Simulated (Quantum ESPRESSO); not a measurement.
# Simulated XPS, UPS and emission spectra of Ga, part 3 of 19

Aim: the valence spectrum of Ga from He I to hard X-rays, and which orbitals make each feature.

Quantum ESPRESSO 7.5; DFT, PBE, plane waves, ultrasoft GBRV pseudopotentials, scalar-relativistic (the session's first sound run).

So far, pressure (GPa): step 2 (the base run: self-consistent run) 1.30.

### 4. Projected DOS and spectra

projwfc.x splits the states by atom and shell, which the spectra need, since each shell has its own cross section.

Input file projwfc.in:

```
&projwfc
  prefix = 'pes'
  outdir = './tmp'
  filpdos = 'pes'
  ngauss = 0
  degauss = 0.00735
  DeltaE = 0.05
  Emin = -19.58
  Emax = 22.42
/
```

Started as:

```console
> OMP_NUM_THREADS=1 mpirun -n 4 projwfc.x -nk 4 -in projwfc.in > projwfc.out
```

The program printed:

```text
[banner, memory and clock lines left out]
Program PROJWFC v.7.5 starts

          URL

     ./tmp/pes.save/

     IMPORTANT: XC functional enforced from input :
     Exchange-correlation= PBE
                           (   1   4   3   4   0   0   0)
     Any further DFT definition will be discarded
     Please, verify this is what you really want

     G-vector sticks info

     Check: negative core charge=   -0.000002

     Gaussian broadening (read from input): ngauss,degauss=   0    0.007350

     Calling projwave ....

  Problem Sizes
  natomwfc =           48
  nbnd     =           50
  nkstot   =          399
  npwx     =         2298
  nkb      =           72

     Atomic states used for projection
     (read from pseudopotential files):

     state #   1: atom   1 (Ga ), wfc  1 (l=1 m= 1)
     state #   2: atom   1 (Ga ), wfc  1 (l=1 m= 2)
     state #   3: atom   1 (Ga ), wfc  1 (l=1 m= 3)
     state #   4: atom   1 (Ga ), wfc  2 (l=2 m= 1)
     state #   5: atom   1 (Ga ), wfc  2 (l=2 m= 2)
     state #   6: atom   1 (Ga ), wfc  2 (l=2 m= 3)
     state #   7: atom   1 (Ga ), wfc  2 (l=2 m= 4)
     state #   8: atom   1 (Ga ), wfc  2 (l=2 m= 5)
     state #   9: atom   1 (Ga ), wfc  3 (l=0 m= 1)
     state #  10: atom   1 (Ga ), wfc  4 (l=1 m= 1)
     state #  11: atom   1 (Ga ), wfc  4 (l=1 m= 2)
     state #  12: atom   1 (Ga ), wfc  4 (l=1 m= 3)
     state #  13: atom   2 (Ga ), wfc  1 (l=1 m= 1)
     state #  14: atom   2 (Ga ), wfc  1 (l=1 m= 2)
     state #  15: atom   2 (Ga ), wfc  1 (l=1 m= 3)
     state #  16: atom   2 (Ga ), wfc  2 (l=2 m= 1)
[...]
state #  41: atom   4 (Ga ), wfc  2 (l=2 m= 2)
     state #  42: atom   4 (Ga ), wfc  2 (l=2 m= 3)
     state #  43: atom   4 (Ga ), wfc  2 (l=2 m= 4)
     state #  44: atom   4 (Ga ), wfc  2 (l=2 m= 5)
     state #  45: atom   4 (Ga ), wfc  3 (l=0 m= 1)
     state #  46: atom   4 (Ga ), wfc  4 (l=1 m= 1)
     state #  47: atom   4 (Ga ), wfc  4 (l=1 m= 2)
     state #  48: atom   4 (Ga ), wfc  4 (l=1 m= 3)

 k =   0.0000000000  0.0000000000  0.0000000000
==== e(   1) =   -84.08117 eV ====
     psi = 0.250*[#   2]+0.250*[#  14]+0.250*[#  26]+0.250*[#  38]
    |psi|^2 = 1.000
==== e(   2) =   -84.07848 eV ====
     psi = 0.250*[#   2]+0.250*[#  14]+0.250*[#  26]+0.250*[#  38]
    |psi|^2 = 1.000
==== e(   3) =   -84.07599 eV ====
     psi = 0.222*[#   1]+0.222*[#  13]+0.222*[#  25]+0.222*[#  37]+0.028*[#   3]
          +0.028*[#  15]+0.028*[#  27]+0.028*[#  39]
    |psi|^2 = 1.000
==== e(   4) =   -84.07592 eV ====
     psi = 0.250*[#   2]+0.250*[#  14]+0.250*[#  26]+0.250*[#  38]
    |psi|^2 = 1.000
==== e(   5) =   -84.07423 eV ====
     psi = 0.250*[#   2]+0.250*[#  14]+0.250*[#  26]+0.250*[#  38]
    |psi|^2 = 1.000
==== e(   6) =   -84.07364 eV ====
     psi = 0.206*[#   1]+0.206*[#  13]+0.206*[#  25]+0.206*[#  37]+0.044*[#   3]
          +0.044*[#  15]+0.044*[#  27]+0.044*[#  39]
    |psi|^2 = 1.000
==== e(   7) =   -84.07129 eV ====
     psi = 0.175*[#   1]+0.175*[#  13]+0.175*[#  25]+0.175*[#  37]+0.075*[#   3]
          +0.075*[#  15]+0.075*[#  27]+0.075*[#  39]
    |psi|^2 = 1.000
==== e(   8) =   -84.06934 eV ====
     psi = 0.202*[#   1]+0.202*[#  13]+0.202*[#  25]+0.202*[#  37]+0.048*[#   3]
          +0.048*[#  15]+0.048*[#  27]+0.048*[#  39]
    |psi|^2 = 1.000
==== e(   9) =   -84.05533 eV ====
     psi = 0.175*[#   3]+0.175*[#  15]+0.175*[#  27]+0.175*[#  39]+0.075*[#   1]
          +0.075*[#  13]+0.075*[#  25]+0.075*[#  37]
    |psi|^2 = 1.000
==== e(  10) =   -84.05438 eV ====
     psi = 0.206*[#   3]+0.206*[#  15]+0.206*[#  27]+0.206*[#  39]+0.044*[#   1]
          +0.044*[#  13]+0.044*[#  25]+0.044*[#  37]
    |psi|^2 = 1.000
==== e(  11) =   -84.04238 eV ====
     psi = 0.202*[#   3]+0.202*[#  15]+0.202*[#  27]+0.202*[#  39]+0.048*[#   1]
          +0.048*[#  13]+0.048*[#  25]+0.048*[#  37]
    |psi|^2 = 1.000
==== e(  12) =   -84.04202 eV ====
     psi = 0.222*[#   3]+0.222*[#  15]+0.222*[#  27]+0.222*[#  39]+0.028*[#   1]
          +0.028*[#  13]+0.028*[#  25]+0.028*[#  37]
    |psi|^2 = 1.000
==== e(  13) =    -4.67202 eV ====
     psi = 0.176*[#   6]+0.176*[#  18]+0.176*[#  30]+0.176*[#  42]+0.065*[#   7]
          +0.065*[#  19]+0.065*[#  31]+0.065*[#  43]+0.009*[#   4]+0.009*[#  16]
          +0.009*[#  28]+0.009*[#  40]
    |psi|^2 = 0.999
==== e(  14) =    -4.67085 eV ====
     psi = 0.220*[#   5]+0.220*[#  17]+0.220*[#  29]+0.220*[#  41]+0.029*[#   8]
          +0.029*[#  20]+0.029*[#  32]+0.029*[#  44]
    |psi|^2 = 0.999
==== e(  15) =    -4.64872 eV ====
     psi = 0.126*[#   6]+0.126*[#  18]+0.126*[#  30]+0.126*[#  42]+0.084*[#   7]
          +0.084*[#  19]+0.084*[#  31]+0.084*[#  43]+0.040*[#   4]+0.040*[#  16]
          +0.040*[#  28]+0.040*[#  40]
    |psi|^2 = 1.000
==== e(  16) =    -4.62625 eV ====
     psi = 0.213*[#   7]+0.213*[#  19]+0.213*[#  31]+0.213*[#  43]+0.035*[#   6]
          +0.035*[#  18]+0.035*[#  30]+0.035*[#  42]
    |psi|^2 = 1.000
[...]
psi = 0.144*[#   8]+0.144*[#  20]+0.144*[#  32]+0.144*[#  44]+0.105*[#   5]
          +0.105*[#  17]+0.105*[#  29]+0.105*[#  41]
[...]
psi = 0.170*[#   4]+0.170*[#  16]+0.170*[#  28]+0.170*[#  40]+0.074*[#   7]
          +0.074*[#  19]+0.074*[#  31]+0.074*[#  43]+0.005*[#   6]+0.005*[#  18]
          +0.005*[#  30]+0.005*[#  42]
[...]
psi = 0.207*[#   4]+0.207*[#  16]+0.207*[#  28]+0.207*[#  40]+0.033*[#   6]
          +0.033*[#  18]+0.033*[#  30]+0.033*[#  42]+0.008*[#   7]+0.008*[#  19]
          +0.008*[#  31]+0.008*[#  43]+0.001*[#  10]+0.001*[#  22]+0.001*[#  34]
          +0.001*[#  46]
[...]
psi = 0.126*[#   5]+0.126*[#  17]+0.126*[#  29]+0.126*[#  41]+0.123*[#   8]
          +0.123*[#  20]+0.123*[#  32]+0.123*[#  44]
[...]
+0.029*[#  17]+0.029*[#  29]+0.029*[#  41]+0.002*[#  11]+0.002*[#  23]
          +0.002*[#  35]+0.002*[#  47]
[...]
+0.012*[#  18]+0.012*[#  30]+0.012*[#  42]+0.004*[#   7]+0.004*[#  19]
          +0.004*[#  31]+0.004*[#  43]
[...]
+0.077*[#  16]+0.077*[#  28]+0.077*[#  40]+0.067*[#   6]+0.067*[#  18]
          +0.067*[#  30]+0.067*[#  42]+0.001*[#  12]+0.001*[#  24]+0.001*[#  36]
          +0.001*[#  48]
[...]
+0.104*[#  20]+0.104*[#  32]+0.104*[#  44]+0.001*[#  11]+0.001*[#  23]
          +0.001*[#  35]+0.001*[#  47]
[...]
+0.049*[#  17]+0.049*[#  29]+0.049*[#  41]
[...]
+0.051*[#  19]+0.051*[#  31]+0.051*[#  43]+0.046*[#   4]+0.046*[#  16]
          +0.046*[#  28]+0.046*[#  40]
[...]
+0.091*[#  18]+0.091*[#  30]+0.091*[#  42]+0.002*[#   4]+0.002*[#  16]
          +0.002*[#  28]+0.002*[#  40]
[...]
+0.080*[#  19]+0.080*[#  31]+0.080*[#  43]+0.007*[#   6]+0.007*[#  18]
          +0.007*[#  30]+0.007*[#  42]
[...]
+0.123*[#  17]+0.123*[#  29]+0.123*[#  41]
[...]
+0.031*[#  19]+0.031*[#  31]+0.031*[#  43]+0.016*[#   4]+0.016*[#  16]
          +0.016*[#  28]+0.016*[#  40]
[...]
+0.050*[#  20]+0.050*[#  32]+0.050*[#  44]
[...]
+0.092*[#  18]+0.092*[#  30]+0.092*[#  42]+0.034*[#   4]+0.034*[#  16]
          +0.034*[#  28]+0.034*[#  40]
[...]
psi = 0.249*[#   9]+0.249*[#  21]+0.249*[#  33]+0.249*[#  45]
[...]
+0.064*[#  22]+0.064*[#  34]+0.064*[#  46]+0.012*[#  12]+0.012*[#  24]
[...]
+0.001*[#  40]
[...]
+0.002*[#  36]+0.002*[#  48]
[...]
+0.001*[#  28]+0.001*[#  40]
[...]
+0.001*[#  20]+0.001*[#  32]+0.001*[#  44]
[...]
psi = 0.246*[#  12]+0.246*[#  24]+0.246*[#  36]+0.246*[#  48]
[...]
+0.002*[#  33]+0.002*[#  45]
[...]
+0.061*[#  34]+0.061*[#  46]
[...]
+0.044*[#  36]+0.044*[#  48]
[...]
psi = 0.241*[#  11]+0.241*[#  23]+0.241*[#  35]+0.241*[#  47]
[...]
psi = 0.237*[#  10]+0.237*[#  22]+0.237*[#  34]+0.237*[#  46]
[...]
psi = 0.232*[#  10]+0.232*[#  22]+0.232*[#  34]+0.232*[#  46]
[...]
psi = 0.220*[#  11]+0.220*[#  23]+0.220*[#  35]+0.220*[#  47]
[...]
psi = 0.002*[#  11]+0.002*[#  23]+0.002*[#  35]+0.002*[#  47]
[...]
k =   0.0000000000  0.0000000000  0.0819383792
[...]
psi = 0.250*[#   2]+0.250*[#  14]+0.250*[#  26]+0.250*[#  38]
[...]
psi = 0.250*[#   2]+0.250*[#  14]+0.250*[#  26]+0.250*[#  38]
[...]
psi = 0.250*[#   2]+0.250*[#  14]+0.250*[#  26]+0.250*[#  38]
[...]
psi = 0.250*[#   2]+0.250*[#  14]+0.250*[#  26]+0.250*[#  38]
[...]
+0.001*[#  46]
[...]
+0.001*[#  48]
[...]
+0.001*[#  40]
[...]
+0.001*[#  40]
[...]
psi = 0.225*[#  11]+0.225*[#  23]+0.225*[#  35]+0.225*[#  47]
[...]
k =   0.0000000000  0.0000000000  0.1638767585
[...]
+0.001*[#  40]
[...]
+0.001*[#  40]
[...]
k =   0.0000000000  0.0000000000  0.2458151377
[...]
+0.001*[#  45]
[...]
+0.001*[#  48]
[...]
k =   0.0000000000  0.0000000000  0.3277535169
[...]
+0.001*[#  45]
[...]
k =   0.0000000000  0.0000000000  0.4096918961
[...]
+0.001*[#  45]
[...]
+0.001*[#  45]
[...]
+0.001*[#  43]
[...]
k =   0.0000000000  0.0000000000 -0.4916302754
[...]
+0.001*[#  45]
[...]
k =   0.0702484244  0.0414741710  0.0000000000
[...]
+0.001*[#  11]+0.001*[#  23]+0.001*[#  35]+0.001*[#  47]
[...]
k =   0.0702484244  0.0414741710  0.0819383792
[...]
+0.001*[#  10]+0.001*[#  22]+0.001*[#  34]+0.001*[#  46]
[...]
+0.034*[#  29]+0.034*[#  41]+0.027*[#   7]+0.027*[#  1
[... cut ...]
   4) =   -84.07415 eV ====
     psi = 0.250*[#   2]+0.250*[#  14]+0.250*[#  26]+0.250*[#  38]
[...]
+0.001*[#  45]
[...]
+0.002*[#  42]
[...]
+0.001*[#  43]
[...]
+0.001*[#  43]
[...]
psi = 0.205*[#  11]+0.205*[#  23]+0.205*[#  35]+0.205*[#  47]
[...]
psi = 0.188*[#  11]+0.188*[#  23]+0.188*[#  35]+0.188*[#  47]
[...]
psi = 0.022*[#  11]+0.022*[#  23]+0.022*[#  35]+0.022*[#  47]
[...]
k =  -0.0000000000 -0.4976900514 -0.4916302754
[...]
psi = 0.250*[#   2]+0.250*[#  14]+0.250*[#  26]+0.250*[#  38]
[...]
psi = 0.250*[#   2]+0.250*[#  14]+0.250*[#  26]+0.250*[#  38]
[...]
psi = 0.250*[#   2]+0.250*[#  14]+0.250*[#  26]+0.250*[#  38]
[...]
psi = 0.250*[#   2]+0.250*[#  14]+0.250*[#  26]+0.250*[#  38]
[...]
+0.013*[#  20]+0.013*[#  32]+0.013*[#  44]
[...]
+0.013*[#  20]+0.013*[#  32]+0.013*[#  44]
[...]
+0.023*[#  31]+0.023*[#  43]
[...]
+0.023*[#  31]+0.023*[#  43]
[...]
+0.001*[#  45]
[...]
+0.001*[#  45]
[...]
+0.071*[#  20]+0.071*[#  32]+0.071*[#  44]
[...]
+0.071*[#  20]+0.071*[#  32]+0.071*[#  44]
[...]
+0.052*[#  30]+0.052*[#  42]
[...]
+0.052*[#  30]+0.052*[#  42]
[...]
+0.049*[#  17]+0.049*[#  29]+0.049*[#  41]
[...]
+0.049*[#  17]+0.049*[#  29]+0.049*[#  41]
[...]
+0.080*[#  31]+0.080*[#  43]
[...]
+0.080*[#  31]+0.080*[#  43]
[...]
psi = 0.145*[#   9]+0.145*[#  21]+0.145*[#  33]+0.145*[#  45]+0.062*[#  10]
[...]
|psi|^2 = 0.998
==== e(  34) =     2.71347 eV ====
     psi = 0.145*[#   9]+0.145*[#  21]+0.145*[#  33]+0.145*[#  45]+0.062*[#  10]
[...]
+0.039*[#  36]+0.039*[#  48]+0.002*[#   6]+0.002*[#  18]+0.002*[#  30]
          +0.002*[#  42]+0.001*[#   7]+0.001*[#  19]+0.001*[#  31]+0.001*[#  43]

    |psi|^2 = 0.998
==== e(  35) =     5.27197 eV ====
     psi = 0.117*[#  12]+0.117*[#  24]+0.117*[#  36]+0.117*[#  48]+0.106*[#   9]
          +0.106*[#  21]+0.106*[#  33]+0.106*[#  45]+0.025*[#  10]+0.025*[#  22]
          +0.025*[#  34]+0.025*[#  46]
    |psi|^2 = 0.998
==== e(  36) =     5.27197 eV ====
     psi = 0.117*[#  12]+0.117*[#  24]+0.117*[#  36]+0.117*[#  48]+0.106*[#   9]
          +0.106*[#  21]+0.106*[#  33]+0.106*[#  45]+0.025*[#  10]+0.025*[#  22]
          +0.025*[#  34]+0.025*[#  46]
    |psi|^2 = 0.998
==== e(  37) =     9.20869 eV ====
     psi = 0.247*[#  11]+0.247*[#  23]+0.247*[#  35]+0.247*[#  47]+0.002*[#   5]
          +0.002*[#  17]+0.002*[#  29]+0.002*[#  41]
    |psi|^2 = 0.995
==== e(  38) =     9.20869 eV ====
     psi = 0.247*[#  11]+0.247*[#  23]+0.247*[#  35]+0.247*[#  47]+0.002*[#   5]
          +0.002*[#  17]+0.002*[#  29]+0.002*[#  41]
    |psi|^2 = 0.995
==== e(  39) =     9.53764 eV ====
     psi = 0.133*[#  10]+0.133*[#  22]+0.133*[#  34]+0.133*[#  46]+0.080*[#   9]
          +0.080*[#  21]+0.080*[#  33]+0.080*[#  45]+0.032*[#  12]+0.032*[#  24]
          +0.032*[#  36]+0.032*[#  48]+0.001*[#   7]+0.001*[#  19]+0.001*[#  31]
          +0.001*[#  43]
    |psi|^2 = 0.988
==== e(  40) =     9.53764 eV ====
     psi = 0.133*[#  10]+0.133*[#  22]+0.133*[#  34]+0.133*[#  46]+0.080*[#   9]
          +0.080*[#  21]+0.080*[#  33]+0.080*[#  45]+0.032*[#  12]+0.032*[#  24]
          +0.032*[#  36]+0.032*[#  48]+0.001*[#   7]+0.001*[#  19]+0.001*[#  31]
          +0.001*[#  43]
    |psi|^2 = 0.988
==== e(  41) =    16.62928 eV ====
     psi = 0.098*[#  10]+0.098*[#  22]+0.098*[#  34]+0.098*[#  46]+0.077*[#  1
```

Elapsed: 4.8 s, on 4 MPI ranks of Arm Neoverse V2, shared host; 21 s of CPU time.

This step gave:

* zero of energy: Fermi level
* share of occupied states in no projected shell: 8.00e-4 of the occupied states in the window
* DOS at the Fermi level: 0.858 states/eV/cell

The DOS has structure finer than the step of the table below, so its rows give means over 1 eV, whole bins alone (the curve runs from -16.9 to 8.07 eV). Peaks (eV: height): total -14.7: 70.3; Ga 4p -1.2: 1.89, 3.8: 1.60, 4.4: 1.74, 5.2: 1.80; Ga 4s -6.9: 0.674, -5.7: 0.678, -5.0: 0.758, 1.2: 0.76; Ga 3d -14.7: 70.2.

DOS against E, zero at the Fermi level; means over each step; values in states/eV/cell:

| E (eV) | total | Ga 4p | Ga 4s | Ga 3d |
| --- | --- | --- | --- | --- |
| -16 | 0 | 0 | 0 | 0 |
| -15 | 38.9 | 0.0761 | 0.0463 | 38.7 |
| -14 | 1.13 | 0.00107 | 3.7e-4 | 1.13 |
| -13 | 0 | 0 | 0 | 0 |
| -12 | 0 | 0 | 0 | 0 |
| -11 | 0.148 | 0.0216 | 0.127 | 2.1e-4 |
| -10 | 0.575 | 0.176 | 0.396 | 0.00248 |
| -9 | 0.823 | 0.325 | 0.491 | 0.00621 |
| -8 | 0.888 | 0.384 | 0.494 | 0.00792 |
| -7 | 1.05 | 0.461 | 0.580 | 0.00987 |
| -6 | 1.09 | 0.535 | 0.544 | 0.00853 |
| -5 | 1.19 | 0.616 | 0.566 | 0.00861 |
| -4 | 0.997 | 0.562 | 0.425 | 0.00682 |
| -3 | 1.36 | 0.974 | 0.371 | 0.00738 |
| -2 | 1.58 | 1.30 | 0.262 | 0.00784 |
| -1 | 1.80 | 1.58 | 0.205 | 0.00881 |
| 0 | 0.933 | 0.755 | 0.161 | 0.00505 |
| 1 | 1.83 | 1.19 | 0.574 | 0.00868 |
| 2 | 1.60 | 1.11 | 0.421 | 0.00660 |
| 3 | 1.88 | 1.36 | 0.403 | 0.00694 |
| 4 | 2.00 | 1.47 | 0.348 | 0.00625 |
| 5 | 2.05 | 1.51 | 0.300 | 0.00528 |
| 6 | 2.02 | 1.41 | 0.270 | 0.00391 |
| 7 | 1.97 | 1.30 | 0.230 | 0.00288 |

Simulated valence spectra by photon energy, shown to 13 eV, since a deeper line would dwarf them at some energies; the 100 % can be that line's tail at the edge; this run's widths, added to any smearing of the DOS itself: Gaussian 0.15 eV, Lorentzian 0.05 eV plus 0.08 an eV of depth. The intensity by binding energy, zero at the Fermi level; values in % of the maximum within 13 eV:

| binding energy (eV) | 21.2 eV | 100 eV | 1486.7 eV | 5950 eV | 9251.7 eV |
| --- | --- | --- | --- | --- | --- |
| -1.0 | 1.44 | 1.59 | 1.92 | 2.94 | 2.34 |
| -0.5 | 2.42 | 1.72 | 2.22 | 3.89 | 3.19 |
| 0.0 | 24.9 | 2.34 | 6.52 | 21.6 | 19.3 |
| 0.5 | 70.8 | 3.44 | 14.9 | 55.6 | 49.7 |
| 1.0 | 92.1 | 3.94 | 18.4 | 68.2 | 60.5 |
| 1.5 | 94.6 | 4.23 | 19.6 | 74.8 | 67.1 |
| 2.0 | 72.3 | 4.12 | 17.1 | 68.0 | 62.5 |
| 2.5 | 61.8 | 4.29 | 16.8 | 70.3 | 66.1 |
| 3.0 | 57.0 | 4.65 | 17.9 | 79.4 | 76.3 |
| 3.5 | 43.6 | 4.76 | 16.6 | 76.3 | 74.4 |
| 4.0 | 33.6 | 5.01 | 16.2 | 76.9 | 76.2 |
| 4.5 | 34.2 | 5.61 | 18.5 | 90.8 | 90.7 |
| 5.0 | 36.4 | 6.18 | 20.2 | 99.5 | 99.5 |
| 5.5 | 34.8 | 6.56 | 20.2 | 97.3 | 97.2 |
| 6.0 | 30.5 | 6.95 | 19.6 | 92.0 | 91.9 |
| 6.5 | 26.8 | 7.50 | 19.5 | 89.7 | 89.7 |
| 7.0 | 26.6 | 8.33 | 20.9 | 94.6 | 94.6 |
| 7.5 | 23.8 | 9.04 | 20.5 | 87.6 | 87.2 |
| 8.0 | 21.6 | 9.96 | 20.6 | 82.6 | 81.7 |
| 8.5 | 19.9 | 11.2 | 21.4 | 81.1 | 79.8 |
| 9.0 | 17.7 | 12.8 | 22.5 | 79.2 | 77.4 |
| 9.5 | 14.3 | 14.8 | 23.4 | 73.3 | 70.8 |
| 10.0 | 10.2 | 17.4 | 24.4 | 64.1 | 60.5 |
| 10.5 | 6.34 | 21.0 | 26.1 | 53.1 | 47.7 |
| 11.0 | 3.36 | 26.2 | 29.0 | 39.6 | 31.7 |
| 11.5 | - | 34.0 | 35.3 | 33.0 | 21.6 |
| 12.0 | - | 46.4 | 47.1 | 36.4 | 20.6 |
| 12.5 | - | 67.2 | 67.5 | 47.9 | 24.7 |

Maxima picked by a test of local sharpness, so broad peaks and shoulders can be missing; peaks within 0.45 eV of a curve's cut are left out. Valence peaks, by row:

```
photon energy (eV)  binding energy (eV)  height (% of the maximum within 13 eV)  main shell  its share (%)
              21.2                 5.05                                   36.58       Ga 4p           97.7
              21.2                  1.3                                     100       Ga 4p          99.65
               100                14.85                                     930       Ga 3d          99.99
              1487                14.85                                   926.2       Ga 3d           99.9
              1487                    3                                   17.89       Ga 4s          43.14
              1487                  1.5                                   19.63       Ga 4p           59.9
              1487                  1.3                                    19.7       Ga 4p          63.07
              5950                14.85                                   606.1       Ga 3d          99.08
              5950                 6.95                                    94.9       Ga 4s          85.47
              5950                  5.6                                   97.79       Ga 4s          84.14
              5950                 5.05                                     100       Ga 4s          84.05
              5950                 3.05                                   79.72       Ga 4s          71.93
              5950                  1.6                                   75.69       Ga 4s          54.01
              9252                14.85                                   282.8       Ga 3d          98.03
              9252                 6.95                                   94.91       Ga 4s          90.56
              9252                  5.6                                   97.72       Ga 4s          89.23
              9252                 5.05                                     100       Ga 4s          89.06
              9252                 3.15                                   76.79       Ga 4s          80.27
              9252                  1.6                                   68.44       Ga 4s          63.29
```

Shapes are the site's partial DOS without matrix elements, which overweights lines from ligand s bands. Table of intensity by emission energy less the core level's binding energy, zero at the Fermi level; read off at these points; values in % of the unpolarised maximum:

```csv
emission energy less the core level's binding energy (eV),Ga K-beta valence,"Ga K-beta valence, E along x","Ga K-beta valence, E along y","Ga K-beta valence, E along z",Ga L3-N1
-16.0,3.21,3.24,3.22,3.17,3.89
-15.0,4.30,4.36,4.28,4.25,6.26
-14.0,4.70,4.76,4.69,4.64,6.37
-13.0,5.37,5.46,5.35,5.31,7.99
-12.0,7.35,7.50,7.27,7.26,14.0
-11.0,11.7,12.0,11.4,11.6,32.9
-10.0,19.1,19.9,18.4,19.0,61.3
-9.0,27.5,29.3,25.4,27.9,79.6
-8.0,34.8,37.6,31.2,35.7,88.3
-7.0,41.7,43.3,40.7,41.1,97.3
-6.0,48.9,48.2,52.6,46.0,98.3
-5.0,56.0,52.6,63.3,52.1,98.6
-4.0,64.3,59.2,73.0,60.5,82.4
-3.0,80.4,75.1,89.4,76.6,69.6
-2.0,96.3,86.9,109,93.5,53.6
-1.7,99.3,87.7,113,97.2,50.6
-1.5,100.0,87.1,114,98.3,48.2
-1.4,99.7,86.4,114,98.3,46.8
-1.0,94.3,80.6,109,93.1,41.2
0.0,55.4,47.8,62.8,54.6,19.6
1.0,24.2,21.1,27.2,23.8,6.62
```

(Continued in part 4 of 19.)

[Logs are printed without paths, hosts, clocks, repeated set-up lines and the standing remarks that a program may print on its own settings, such as how far it seeks lower states.]

[Hosts, paths, dates, database ids (printed as entryN), source tags and the programs' standing remarks are cut or masked in the printed files.]

[Maps of the electrostatic potential energy from the unnamed code leave out the sawtooth potential of an applied field or a dipole correction, so their vacuum need not be flat; work functions include it.]

[Peak lists hold at most the 14 tallest peaks of each spectrum; further lines can be left out.]
